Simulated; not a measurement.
# Tuning the hybrid under G0W0: K2CdSe2O6 (R-3m), part 2 of 2

Wanted: the sensitivity of G0W0 for K2CdSe2O6 (R-3m) to the exact-exchange fraction.

G0W0 on a series of starts, plane waves, PAW. Known limits of the many-body steps: not at the basis limit; d shell near the gap, gap tends to lie low; no spin-orbit coupling.

So far. Step 5 (Start PBE with 40 % exact exchange): Against the run with 4×4×4 mesh, 740 empty bands, screening to 150 eV, PAW set soft_1 files on PBE with 35 % exact exchange, the gap moves by +0.18 eV, while the start moved by +0.47 eV.

In doubt: masses and optical values from hybrid runs of this build are listed as unsure, which bears on the screening that GW takes from such a start.

### Step 6. Start PBE with 50 % exact exchange

This step: G0W0 on PBE with a share 0.5 of exact exchange, plane waves, PAW; PAW set soft_1.

input.yaml reads:

```yaml
crystal:
  lattice:
    - [2.84875, 1.6447265794, 6.3162]
    - [-2.84875, 1.6447265794, 6.3162]
    - [0.0, -3.2894531587, 6.3162]
  atoms:
    - { symbol: K, position: [0.8028368916, 0.8028368916, 0.8028368916] }
    - { symbol: K, position: [0.1971631084, 0.1971631084, 0.1971631084] }
    - { symbol: Cd, position: [0.0, 0.0, 0.0] }
    - { symbol: Se, position: [0.6229802507, 0.6229802507, 0.6229802507] }
    - { symbol: Se, position: [0.3770197493, 0.3770197493, 0.3770197493] }
    - { symbol: O, position: [0.7422192338, 0.269620956, 0.7422192338] }
    - { symbol: O, position: [0.7422192338, 0.7422192338, 0.269620956] }
    - { symbol: O, position: [0.269620956, 0.7422192338, 0.7422192338] }
    - { symbol: O, position: [0.2577807662, 0.730379044, 0.2577807662] }
    - { symbol: O, position: [0.730379044, 0.2577807662, 0.2577807662] }
    - { symbol: O, position: [0.2577807662, 0.2577807662, 0.730379044] }
kpoints:
  mp_grid: { grid: [4, 4, 4] }
hamiltonian:
  xc: { exchange: pbe, correlation: pbe, exx: { coeff: 0.5 } }
  pseudopotentials: { kind: paw, paw: { folder: soft_1 } }
scf:
  occupations: { method: fixed }
gw:
  n_empty_bands: 740
  ecut_chi: 150.0
  qp_bands: [v3, c3]
  qp_kpoints: band_edges
  screening: { model: contour_deformation }
```

Launch:

```bash
> dft run input.yaml --threads 2 --pin off --max-ram 92160MiB --backend cuda --events-out ev --progress --plain --runs-dir out --devices 1 --max-vram 13GiB
```

Numbers of over 12 decimals in the logs are rounded to 6 here.

The program printed:

```text
GPUs: using 1 of 1 available (devices: 1).
[...]
GPU FFT provider: cuFFT
GPU libraries: cuBLAS 13.8.2, cuFFT 12.4.0, cuSOLVER 12.3.4
Crystal: 11 atoms, lattice volume = 177.564 Å³
Basis set: ecut = 420 eV, 3465 PW (Γ)
Bands: 64, of which v1, the nominal top of the filled ones, is band 53 counted from 1 (52 counted from 0)
Symmetry: 12 space group operations
[...]
k-points: 13 of 64
[...]
1    51      2.0391   -27.6626     3.2375   -25.5343  0.8382     3.1422     3.1484  root
     1    52      2.0478   -22.6812     2.1760   -21.0819  0.8528     2.6230     2.6245  root
[...]
12    53      2.4427   -23.4763     2.2188   -21.8986  0.8514     3.0820     3.0838  root
    12    54     11.8010    -9.7043    -2.9195   -12.7610  0.8774    11.9384    11.9383  root
    12    55     11.8010    -9.7043    -2.9195   -12.7610  0.8774    11.9384    11.9383  root
    12    56     11.8435    -9.9906    -3.6528   -13.5207  0.8843    11.7209    11.7208  root
[key lines of the parts left out:]
Free energy (F): -25686.387795 eV
Fermi energy:    2.667902 eV
```

Wall time 5.8 min (1 × NVIDIA H100 80GB HBM3 (shared by 6 runs) with 2 threads of AMD EPYC 7R13 (Zen 3), shared host); peak memory 3.3 GiB.

Numbers from this step:

- bands summed: 793
- RPA ε∞ on this mesh (eigenvalues): 2.016, 2.307, 2.307
- plane waves in the screening matrix: 739
- G0W0 gap on the mesh: 7.774 eV
- k of the valence top: 0, 0, -0.5
- k of the conduction bottom: 0, 0, 0
- starting gap on the mesh: 8.542 eV
- least direct G0W0 gap on the computed points: 7.986 eV

Against the run with 4×4×4 mesh, 740 empty bands, screening to 150 eV, PAW set soft_1 files on PBE with 40 % exact exchange, the gap moves by +0.34 eV, while the start moved by +0.89 eV.

### Step 7. Start PBE with 75 % exact exchange

This step: G0W0 on PBE with a share 0.75 of exact exchange, plane waves, PAW; PAW set soft_1.

Changes to input.yaml since step 6:

```diff
@@ -20,3 +20,3 @@
 hamiltonian:
-  xc: { exchange: pbe, correlation: pbe, exx: { coeff: 0.5 } }
+  xc: { exchange: pbe, correlation: pbe, exx: { coeff: 0.75 } }
   pseudopotentials: { kind: paw, paw: { folder: soft_1 } }
```

The program printed:

```text
GPUs: using 1 of 1 available (devices: 1).
[...]
GPU FFT provider: cuFFT
GPU libraries: cuBLAS 13.8.2, cuFFT 12.4.0, cuSOLVER 12.3.4
Crystal: 11 atoms, lattice volume = 177.564 Å³
Basis set: ecut = 420 eV, 3465 PW (Γ)
Bands: 64, of which v1, the nominal top of the filled ones, is band 53 counted from 1 (52 counted from 0)
Symmetry: 12 space group operations
[...]
k-points: 13 of 64
[...]
1    51      0.3048   -27.6579     2.8476   -27.2527  0.8644     2.7271     2.7473  root
     1    52      0.5852   -22.6003     1.8275   -22.4518  0.8785     2.2561     2.2642  root
[...]
12    53      0.9818   -23.3670     1.8791   -23.2286  0.8771     2.7139     2.7225  root
    12    54     12.6052    -9.0927    -2.7254   -11.3594  0.8987    12.1469    12.1464  root
    12    55     12.6052    -9.0927    -2.7254   -11.3594  0.8987    12.1469    12.1464  root
    12    56     12.9309    -8.5114    -2.9923   -10.8509  0.9072    12.2790    12.2780  root
[key lines of the parts left out:]
Free energy (F): -25694.566010 eV
Fermi energy:    1.177989 eV
```

It took 4.2 min on 1 × NVIDIA H100 80GB HBM3 (shared by 6 runs) with 2 threads; peak memory 3.3 GiB; 5.9 min of CPU time.

Numbers from this step:

```yaml
bands_summed: 793
rpa_eps_infinity_on_this_mesh_eigenvalues: 1.857, 2.069, 2.069
plane_waves_in_the_screening_matrix: 739
g0w0_gap_on_the_mesh: 8.540 eV
k_of_the_valence_top: 0, 0, -0.5
k_of_the_conduction_bottom: 0, 0, 0
starting_gap_on_the_mesh: 10.80 eV
least_direct_g0w0_gap_on_the_computed_points: 8.579 eV
```

Against the run with 4×4×4 mesh, 740 empty bands, screening to 150 eV, PAW set soft_1 files on PBE with 50 % exact exchange, the gap moves by +0.77 eV, while the start moved by +2.25 eV.

### Step 8. Start Hartree-Fock

This step: G0W0 on Hartree-Fock, plane waves, PAW; PAW set soft_1.

Changes to input.yaml since step 7:

```diff
@@ -20,3 +20,3 @@
 hamiltonian:
-  xc: { exchange: pbe, correlation: pbe, exx: { coeff: 0.75 } }
+  xc: hf
   pseudopotentials: { kind: paw, paw: { folder: soft_1 } }
```

The program printed:

```text
GPUs: using 1 of 1 available (devices: 1).
[...]
GPU FFT provider: cuFFT
GPU libraries: cuBLAS 13.8.2, cuFFT 12.4.0, cuSOLVER 12.3.4
Crystal: 11 atoms, lattice volume = 177.564 Å³
Basis set: ecut = 420 eV, 3465 PW (Γ)
Bands: 64, of which v1, the nominal top of the filled ones, is band 53 counted from 1 (52 counted from 0)
Symmetry: 12 space group operations
[...]
k-points: 13 of 64
[...]
1    51     -0.1034   -27.7079     2.6719   -27.7010  0.8849     2.5439     2.5616  root
     1    52      0.4041   -22.5619     1.6875   -22.5558  0.8982     2.0796     2.0855  root
[...]
12    53      0.8122   -23.3125     1.7455   -23.3064  0.8969     2.5454     2.5516  root
    12    54     14.8247    -8.5334    -2.4450    -8.5394  0.9151    12.3954    12.3857  root
    12    55     14.8247    -8.5334    -2.4450    -8.5394  0.9151    12.3954    12.3857  root
    12    56     15.3366    -7.9903    -2.6796    -7.9996  0.9219    12.6776    12.6663  root
[key lines of the parts left out:]
Free energy (F): -25455.216028 eV
Fermi energy:    0.987860 eV
```

The job ended after 4.5 min (1 × NVIDIA H100 80GB HBM3 (shared by 6 runs) with 2 threads; peak memory 3.3 GiB).

Numbers from this step:

| Item | Value |
| --- | --- |
| bands summed | 793 |
| RPA ε∞ on this mesh (eigenvalues) | 1.743, 1.898, 1.898 |
| plane waves in the screening matrix | 739 |
| G0W0 gap on the mesh | 9.001 eV |
| k of the valence top | 0, 0, -0.5 |
| k of the conduction bottom | 0, 0.25, -0.25 |
| starting gap on the mesh | 13.17 eV |
| least direct G0W0 gap on the computed points | 9.017 eV |

Against the run with 4×4×4 mesh, 740 empty bands, screening to 150 eV, PAW set soft_1 files on PBE with 75 % exact exchange, the gap moves by +0.46 eV, while the start moved by +2.38 eV.

### Step 9. The series

All with 4×4×4 mesh, 740 empty bands, screening to 150 eV, PAW set soft_1 files. The hybrids mix exact exchange into PBE; the row at zero is PBE, and that at one is Hartree-Fock, without correlation. Times are wall times on 1 × NVIDIA H100 80GB HBM3 (shared by 6 runs) with 2 threads of AMD EPYC 7R13 (Zen 3), shared host, good to a factor of about two.

```
exact-exchange fraction  starting gap (eV)  G0W0 gap (eV)  shift (eV)  mean RPA ε∞     time
                      0               3.87           5.81       +1.93         3.07     82 s
                   0.15               5.26           6.48       +1.22         2.71  3.2 min
                   0.35               7.19           7.26       +0.07         2.38  4.3 min
                    0.4               7.66           7.44       −0.22         2.32  6.9 min
                    0.5               8.54           7.77       −0.77         2.21  5.8 min
                   0.75              10.80           8.54       −2.26         2.00  4.2 min
                      1              13.17           9.00       −4.17         1.85  4.5 min
```

How the two edges are built up, in eV (the quasiparticle level is the starting level plus Σx plus Σc less Vxc):

```
         run               edge  start      Σx     Σc     Vxc     Z     QP
         PBE        valence top   5.53  -24.56   3.47  -20.04  0.76   4.47
         PBE  conduction bottom   9.40  -10.10  -4.06  -15.04  0.83  10.28
Hartree-Fock        valence top   0.98  -23.60   1.82  -23.59  0.90   2.79
Hartree-Fock  conduction bottom  14.16   -8.75  -2.38   -8.75  0.92  11.79
```

For a hybrid start, Vxc holds its share of exact exchange.

### Step 10. Results

| Item | Value |
| --- | --- |
| PBE | start 3.87 eV, G0W0 5.81 eV |
| PBE with 15 % exact exchange | start 5.26 eV, G0W0 6.48 eV |
| PBE with 35 % exact exchange | start 7.19 eV, G0W0 7.26 eV |
| PBE with 40 % exact exchange | start 7.66 eV, G0W0 7.44 eV |
| PBE with 50 % exact exchange | start 8.54 eV, G0W0 7.77 eV |
| PBE with 75 % exact exchange | start 10.80 eV, G0W0 8.54 eV |
| Hartree-Fock | start 13.17 eV, G0W0 9.00 eV |
| known limits | not at the basis limit; d shell near the gap, gap tends to lie low; no spin-orbit coupling |

From 0 to 1 the starting gap changes by +9.30 eV and the G0W0 gap by +3.19 eV, while the mean ε∞ goes from 3.07 to 1.85. Bands and cutoff are finite, so the gap is not at the basis limit. The miss can reach some tenths of an eV and take either sign; the mesh is an error of its own. A d shell, filled or nearly so, lies near the gap. One-shot GW converges very slowly in bands there, not always from below, and on a semilocal start the gap tends to come out low; starts rich in exact exchange can overshoot instead. The many-body steps are scalar-relativistic: spin-orbit coupling is not in them.

[Paths, hosts, dates, memory and timing lines, banners, echoed tables and standing remarks are left out of the program output.]

[Logs are printed without paths, hosts, clocks, repeated set-up lines and the standing remarks that a program may print on its own settings, such as how far it seeks lower states.]

[Runs of the session that timed out or met a known fault of the program may be left out.]

[Cells called generated may have been cut or substituted from an entry of the Crystallography Open Database or the Materials Project.]

[Hosts, paths, dates, database ids (printed as entryN), source tags and the programs' standing remarks are cut or masked in the printed files.]
